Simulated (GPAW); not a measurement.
Entries from a set of simulations; values are calculated unless marked as measured.

**Quasiparticle gap of YOF (P4/nmm) in GPAW**

Symmetry: P4/nmm, No. 129, tetragonal system. The conventional cell has a = 3.832 Å, b = 3.832 Å, c = 5.447 Å, α = 90.00°, β = 90.00°, γ = 90.00°. Y has 4 O at 2.24 Å and 4 F at 2.48 Å nearest. Nearest to O lie 4 Y at 2.24 Å. Nearest to F lie 4 Y at 2.48 Å. Farther neighbours and most contacts between anions are not listed.

* method: DFT, LDA, plane waves, PAW (and 1 further level or step)
* program: GPAW 26.7.0
* settings of one run: cutoff 600 eV, GPAW PAW setups 1.2.1 data release, 4×4×2 k-mesh, nbands 279
* cost: 3 runs, 2.5 min in all on 4 MPI ranks of Arm Neoverse V1, shared host (the runs of this entry)
* notes: The cell and positions are those that the Materials Project relaxed with its own functionals (PBE, PBE+U or r2SCAN), kept fixed. Limits: no spin-orbit coupling. Bands and cutoff are finite, so the gap is not at the basis limit. The miss can reach some tenths of an eV and take either sign; the mesh is an error of its own. The 4×4×2 mesh is coarse for this cell, which bears on the long-range parts of exchange and screening.
* LDA gap: 4.83 eV, indirect
* G0W0 gap on the mesh: 6.47 eV
* GW settings: 4×4×2 mesh, 125 bands, screening to 78 eV, Godby-Needs plasmon pole
* known limits: not at the basis limit; no spin-orbit coupling; coarse k mesh

G0W0 moves the gap on the mesh from 4.80 eV to 6.47 eV (+1.67 eV), with Z of 0.80 and 0.87 at the edges. Only 2 of the mesh's irreducible points were corrected, so a valley elsewhere could overtake.

[Runs of the session that timed out or met a known fault of the program may be left out.]

[Hosts, paths, dates, database ids (printed as entryN), source tags and the programs' standing remarks are cut or masked in the printed files.]
